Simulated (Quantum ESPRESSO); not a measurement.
```cif
data_tizno3
_symmetry_space_group_name_H-M 'R-3:H'
_symmetry_Int_Tables_number 148
_cell_length_a 5.1292
_cell_length_b 5.1292
_cell_length_c 14.0839
_cell_angle_alpha 90.000
_cell_angle_beta 90.000
_cell_angle_gamma 120.000
_cell_volume 320.89
loop_
_atom_site_label
_atom_site_type_symbol
_atom_site_symmetry_multiplicity
_atom_site_Wyckoff_symbol
_atom_site_fract_x
_atom_site_fract_y
_atom_site_fract_z
_atom_site_occupancy
Zn1 Zn 6 c 0.33333 0.66667 0.30599 1
Ti1 Ti 6 c 0.66667 0.33333 0.18773 1
O1 O 18 f 0.70408 0.02188 0.24542 1
_calc_subject 'Core-hole calculation of the Ti K edge in TiZnO3 (R-3)'
_calc_method 'X-ray absorption near-edge structure, plane-wave PAW LDA, one-electron final states by a Lanczos continued fraction (and 3 further levels or steps)'
_calc_program 'Quantum ESPRESSO 7.5'
_calc_settings_of_one_run 'absorber element Ti, edge K, core hole FCH, operator dipole, 5×5×5 k-mesh, broadening Lorentzian half width 0.4 eV, core width tabulated 0.94 eV, cutoff 47 Ry, hole distance 5.129 Å'
_calc_notes 'The strongest dipole feature below the main edge lies at 2.2 eV (height 0.35); the site lacks an inversion centre, which allows local p–d mixing besides the mixing with the neighbours’ empty states; the run doesn’t separate the two. The holes are only 5.1 Å apart, so the shape is probably not converged with cell size; no larger cell was run here. The structure is a computed Materials Project entry and may be a hypothetical form.'
_calc_absorber_and_edge 'Ti K, atom 3 of the ground-state input (counted from 1)'
_calc_surroundings '3 O at 1.89 Å and 3 O at 2.11 Å (distorted octahedral, site symmetry 3)'
_calc_highest_intensity_below_24_ev '19.8 eV above the zero, height 4.08'
_calc_photon_energy_of_the_zero_with_the_added_terms '4949.7 eV (raw 4972.4 eV; LDA puts this hole about 13 eV below PBE, itself good to a few eV)'
```

Measured cost of this study's runs, whether or not they are used above (LDA, TiZnO3, 10 atoms), on shared hosts:

| program | run | k-mesh | cutoff | core hole | hardware | wall time |
| --- | --- | --- | --- | --- | --- | --- |
| Quantum ESPRESSO's pw.x | SCF | 6×6×6 | 47 Ry | – | 4 MPI ranks of AMD EPYC 9R45 (Zen 5) | 29 s |
| Quantum ESPRESSO's xspectra.x | absorption spectrum | 4×4×4 | 47 Ry | – | 4 MPI ranks of AMD EPYC 9R45 (Zen 5) | 29 s |
| Quantum ESPRESSO's xspectra.x | a stored spectrum broadened anew | 4×4×4 | 47 Ry | – | 1 thread of AMD EPYC 9R45 (Zen 5) | 2.3 s |
| Quantum ESPRESSO's pw.x | SCF | 5×5×5 | 47 Ry | – | 4 MPI ranks of AMD EPYC 9R45 (Zen 5) | 31 s |
| Quantum ESPRESSO's ld1.x | pseudopotential | – | – | FCH | 1 thread of AMD EPYC 9R45 (Zen 5) | 0.82 s |
| Quantum ESPRESSO's pw.x | SCF | 5×5×5 | 47 Ry | FCH | 4 MPI ranks of AMD EPYC 9R45 (Zen 5) | 30 s |
| Quantum ESPRESSO's xspectra.x | absorption spectrum | 5×5×5 | 47 Ry | FCH | 4 MPI ranks of AMD EPYC 9R45 (Zen 5) | 55 s |
| Quantum ESPRESSO's xspectra.x | a stored spectrum broadened anew | 5×5×5 | 47 Ry | FCH | 1 thread of AMD EPYC 9R45 (Zen 5) | 3.5 s |
| Quantum ESPRESSO's xspectra.x | absorption spectrum (altered settings) | 5×5×5 | 47 Ry | FCH | 4 MPI ranks of AMD EPYC 9R45 (Zen 5) | 53 s |
| Quantum ESPRESSO's pw.x | SCF | 5×5×5 | 47 Ry | XCH | 4 MPI ranks of AMD EPYC 9R45 (Zen 5) | 24 s |
| Quantum ESPRESSO's pw.x | SCF (altered settings) | 5×5×5 | 35 Ry | – | 4 MPI ranks of AMD EPYC 9R45 (Zen 5) | 16 s |
| Quantum ESPRESSO's pw.x | SCF (altered settings) | 5×5×5 | 35 Ry | FCH | 4 MPI ranks of AMD EPYC 9R45 (Zen 5) | 17 s |
| Quantum ESPRESSO's xspectra.x | absorption spectrum (altered settings) | 5×5×5 | 35 Ry | FCH | 4 MPI ranks of AMD EPYC 9R45 (Zen 5) | 30 s |

Each time is that of one step. Some steps read the files of earlier runs, which need not all be listed here.

[Logs are printed without paths, hosts, clocks, repeated set-up lines and the standing remarks that a program may print on its own settings, such as how far it seeks lower states.]

[Hosts, paths, dates, database ids (printed as entryN), source tags and the programs' standing remarks are cut or masked in the printed files.]

[Lists of maxima count a maximum above −3 eV only where it reaches 4 % of the highest in the window and stands out from its surroundings by 2 % of it (1.5 % where it reaches 55 %); shoulders and weaker maxima are passed over, and of the rest the first, up to two pre-edge ones and the few strongest are named.]
